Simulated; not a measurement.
## LaNiO3: which magnetic order is lowest

Wanted: the moments of LaNiO3 and the energy of each order that was tried.

Program: an electronic-structure code. Level of theory: LDA with U = 6 eV on Ni d; plane-wave spin-polarised DFT, collinear, default PAW files, self-consistent single point. Results are calculated unless marked as measured.

Most raw output is cut from this account.

## 1. The structure

The structure is cubic, space group Pm-3m (No. 221). The conventional cell has a = 3.857 Å, b = 3.857 Å, c = 3.857 Å, α = 90.00°, β = 90.00°, γ = 90.00°. Nearest to La lie 12 O at 2.73 Å. Ni has 6 O at 1.93 Å nearest. Nearest to O lie 2 Ni at 1.93 Å and 4 La at 2.73 Å. Farther neighbours and most contacts between anions are not listed.

## 2. Order 1, typed as ferro +

The first start has every moment pointing the same way.

The input, input.yaml:

```yaml
crystal:
  lattice:
    - [3.856999, 0.0, 0.0]
    - [0.0, 3.856999, 0.0]
    - [0.0, 0.0, 3.856999]
  atoms:
    - { symbol: La, position: [0.5, 0.5, 0.5] }
    - { symbol: Ni, position: [0.0, 0.0, 0.0], spin: 2.0 }
    - { symbol: O, position: [0.5, 0.0, 0.0] }
    - { symbol: O, position: [0.0, 0.5, 0.0] }
    - { symbol: O, position: [0.0, 0.0, 0.5] }
magnetization:
  spin_polarized: true
kpoints:
  mp_grid: { grid: [6, 6, 6] }
hamiltonian:
  xc: lda
  hubbard:
    sites: [{ species: Ni, l: d, u_eff: 6.0 }]
    projectors: ortho-atomic
scf:
  occupations: { method: fermi_dirac, width: 0.1 }
checkpoint:
  write: ground.run
  compress: false
  write_wavefunctions: false
  write_every: 100000
```

Command:

```console
> dft run input.yaml --threads 4 --pin off --max-ram 8192MiB --backend cpu --events-out ev --progress --plain --runs-dir out
```

It took 1.2 s on 4 threads of AMD EPYC 9R45 (Zen 5), shared host; peak memory 0.5 GiB.

Site moment by atom:

```csv
atom,site moment (μB)
La1,0.00
Ni2,1.20
O3,-0.08
O4,-0.08
O5,-0.08
```

The run ends ferromagnetic, with moments up to 1.20 μB.

## 3. Run 2 (antiferro q=(1/2,1/2,1/2) +−)

Wavevectors q are in fractions of the reciprocal vectors of the first cell as typed.

Opposed moments come next; the k mesh has the same density, so that energies compare.

The shells start from the occupation matrices of the lowest run so far, in the hope that the orders share one orbital state.

The cell is doubled to 10 atoms to hold this order.

The input, input.yaml:

```yaml
crystal:
  lattice:
    - [7.713998, 0.0, 0.0]
    - [3.856999, 3.856999, 0.0]
    - [3.856999, 0.0, 3.856999]
  atoms:
    - { symbol: La, position: [0.75, 0.5, 0.5] }
    - { symbol: La, position: [0.25, 0.5, 0.5] }
    - { symbol: Ni, position: [0.0, 0.0, 0.0], spin: 2.0 }
    - { symbol: Ni, position: [0.5, 0.0, 0.0], spin: -2.0 }
    - { symbol: O, position: [0.25, 0.0, 0.0] }
    - { symbol: O, position: [0.75, 0.0, 0.0] }
    - { symbol: O, position: [0.75, 0.5, 0.0] }
    - { symbol: O, position: [0.25, 0.5, 0.0] }
    - { symbol: O, position: [0.75, 0.0, 0.5] }
    - { symbol: O, position: [0.25, 0.0, 0.5] }
magnetization:
  spin_polarized: true
kpoints:
  mp_grid: { grid: [3, 6, 6] }
hamiltonian:
  xc: lda
  hubbard:
    occupation_matrices:
      a1_more:
        matrix:
          - [0.8804, 0.0, 0.0, 0.0, 0.0]
          - [0.0, 0.9962, 0.0, 0.0, 0.0]
          - [0.0, 0.0, 0.9962, 0.0, 0.0]
          - [0.0, 0.0, 0.0, 0.8804, 0.0]
          - [0.0, 0.0, 0.0, 0.0, 0.9962]
      a1_less:
        matrix:
          - [0.2805, 0.0, 0.0, 0.0, 0.0]
          - [0.0, 0.9948, 0.0, 0.0, 0.0]
          - [0.0, 0.0, 0.9948, 0.0, 0.0]
          - [0.0, 0.0, 0.0, 0.2805, 0.0]
          - [0.0, 0.0, 0.0, 0.0, 0.9948]
    sites:
      - { site: 2, l: d, u_eff: 6.0, starting_ns: [{ spin: up, occupation_matrix: a1_more }, { spin: down, occupation_matrix: a1_less }] }
      - { site: 3, l: d, u_eff: 6.0, starting_ns: [{ spin: up, occupation_matrix: a1_less }, { spin: down, occupation_matrix: a1_more }] }
    projectors: ortho-atomic
scf:
  occupations: { method: fermi_dirac, width: 0.1 }
  lower_state_search: "off"
checkpoint:
  write: ground.run
  compress: false
  write_wavefunctions: false
  write_every: 100000
output:
  write_density: true
  write_potential: true
  elf: true
  volumetric_format: npy
```

Run time: 1 s. Hardware: 4 threads; peak memory 0.66 GiB; 3.2 s of CPU time.

Site moment by atom:

```csv
atom,site moment (μB)
La1,0.000
La2,0.000
Ni3,0.870
Ni4,-0.870
O5,0.000
O6,0.000
O7,0.000
O8,0.000
O9,0.000
O10,0.000
```

The run ends antiferromagnetic, with moments up to 0.870 μB, 61.8 meV an atom above the first run in free energy.

## 4. Order 3, typed as antiferro q=(0,1/2,1/2) +−

The density is converged from the given moments; the state reached depends on that start.

To compare like with like, the orbital state of the lowest run so far is carried over.

The cell is doubled to 10 atoms to hold this order.

This run holds the same structure in another cell (a 7.714 → 3.857 Å, b 5.455 → 7.714 Å, α 60.0 → 45.0°, β 45.0 → 90.0°, γ 45.0 → 90.0°).

input.yaml, the sections that differ from step 3:

```yaml
crystal:
  lattice:
    - [3.856999, 0.0, 0.0]
    - [0.0, 7.713998, 0.0]
    - [0.0, 3.856999, 3.856999]
  atoms:
    - { symbol: La, position: [0.5, 0.0, 0.5] }
    - { symbol: La, position: [0.5, 0.5, 0.5] }
    - { symbol: Ni, position: [0.0, 0.0, 0.0], spin: 2.0 }
    - { symbol: Ni, position: [0.0, 0.5, 0.0], spin: -2.0 }
    - { symbol: O, position: [0.5, 0.0, 0.0] }
    - { symbol: O, position: [0.5, 0.5, 0.0] }
    - { symbol: O, position: [0.0, 0.25, 0.0] }
    - { symbol: O, position: [0.0, 0.75, 0.0] }
    - { symbol: O, position: [0.0, 0.75, 0.5] }
    - { symbol: O, position: [0.0, 0.25, 0.5] }
kpoints:
  mp_grid: { grid: [6, 3, 6] }
# magnetization, hamiltonian, scf, checkpoint: as in step 3
# output: removed
```

Elapsed: 1.8 s, on 4 threads; peak memory 0.79 GiB; 6.3 s of CPU time.

Site moment by atom:

```csv
atom,site moment (μB)
La1,0.00
La2,0.00
Ni3,1.02
Ni4,-1.02
O5,-0.05
O6,0.05
O7,0.00
O8,0.00
O9,0.00
O10,0.00
```

The run ends antiferromagnetic, with moments up to 1.02 μB, 39.2 meV an atom above the first run in free energy.

## 5. Order 4, typed as antiferro q=(0,0,1/2) +−

A self-consistent run from these starting moments shows which magnetic state they lead to.

To compare like with like, the orbital state of the lowest run so far is carried over.

This order needs a doubled cell of 10 atoms.

This run holds the same structure in another cell (b 7.714 → 3.857 Å, c 5.455 → 7.714 Å, α 45.0 → 90.0°).

input.yaml, the sections that differ from step 4:

```yaml
crystal:
  lattice:
    - [3.856999, 0.0, 0.0]
    - [0.0, 3.856999, 0.0]
    - [0.0, 0.0, 7.713998]
  atoms:
    - { symbol: La, position: [0.5, 0.5, 0.25] }
    - { symbol: La, position: [0.5, 0.5, 0.75] }
    - { symbol: Ni, position: [0.0, 0.0, 0.0], spin: 2.0 }
    - { symbol: Ni, position: [0.0, 0.0, 0.5], spin: -2.0 }
    - { symbol: O, position: [0.5, 0.0, 0.0] }
    - { symbol: O, position: [0.5, 0.0, 0.5] }
    - { symbol: O, position: [0.0, 0.5, 0.0] }
    - { symbol: O, position: [0.0, 0.5, 0.5] }
    - { symbol: O, position: [0.0, 0.0, 0.25] }
    - { symbol: O, position: [0.0, 0.0, 0.75] }
kpoints:
  mp_grid: { grid: [6, 6, 3] }
# magnetization, hamiltonian, scf, checkpoint: as in step 4
```

It took 1.8 s on 4 threads; peak memory 0.71 GiB; 6.6 s of CPU time.

The run ends antiferromagnetic, with moments up to 1.10 μB, 19.8 meV an atom above the first run in free energy.

## 6. Energies of the orders

Lowest of the starts tried; no proof of the ground state. Ranking, by row:

```csv
typed order,final state,order kept,energy over the lowest (meV an atom),energy (meV a magnetic atom),largest moment (μB),net moment (μB a cell),atoms
ferro +,ferromagnetic,yes,0,0,1.199,1.002,5
"antiferro q=(0,0,1/2) +-",antiferromagnetic,yes,19.8,98.99,1.104,0,10
"antiferro q=(0,1/2,1/2) +-",antiferromagnetic,yes,39.2,196,1.019,0,10
"antiferro q=(1/2,1/2,1/2) +-",antiferromagnetic,yes,61.83,309.1,0.87,0,10
```

## 7. Check by the couplings

Couplings from a run on the lowest state (constrained moments), for some of the shells:

```csv
pair,distance (Å),mean J (meV),range within the shell (meV)
Ni–Ni,3.86,29.4,0
Ni–Ni,5.45,-2.55,0
Ni–Ni,6.68,0.325,0
Ni–Ni,7.71,1.64,0
Ni–Ni,8.62,-0.189,0
Ni–Ni,9.45,0.0238,0
```

With E = −Σ J e·e over ordered pairs, summed pair by pair out to 10.91 Å, the orders cost (meV a magnetic atom):

```csv
typed order,self-consistent,from the couplings
ferro +,0.0,0.0
"antiferro q=(0,0,1/2) +-",99.0,79.6
"antiferro q=(0,1/2,1/2) +-",196.0,189.0
"antiferro q=(1/2,1/2,1/2) +-",309.1,348.8
```

## 8. What came out

| Item | Value |
| --- | --- |
| lowest state found | ferromagnetic (typed ferro +) |
| largest site moment in that state | 1.20 μB |
| net moment a cell in that state | 1 μB |
| next state | antiferromagnetic, 99.0 meV a magnetic atom higher |

Of the runs that finished, the ferromagnetic state from the start «ferro +» lies lowest, with moments up to 1.20 μB, 99 meV a magnetic atom below the next, an antiferromagnetic state. The couplings rank the orders as the self-consistent runs do; the largest miss is 39.7 meV, on an order at 309 meV.

What this leaves open: Only free energies at a smearing of 0.1 eV are compared; with states at the Fermi level the differences shift at zero width. Only the starts of this study were tried, which is no proof of the ground state: further patterns and wavevectors are not in the ranking. The cell is a computed entry of a database, at its computed volume; whether it is the phase that this substance takes at low temperature was not checked, so the results belong to this structure alone. This state has no gap, for one spin at least. Whether the real crystal is a metal was not checked: correlation or a distortion that this level or cell lacks can open a gap in such compounds, and a U can create order in a metal.

[Logs and program files are shortened in this print: banners, set-up blocks, solver, clock and traceback lines can be left out without a mark of their own.]

[Logs are printed without paths, hosts, clocks, repeated set-up lines and the standing remarks that a program may print on its own settings, such as how far it seeks lower states.]

[Hosts, paths, dates, database ids (printed as entryN), source tags and the programs' standing remarks are cut or masked in the printed files.]

[Where a cell is said to come from a database of computed structures, the database is the Materials Project.]
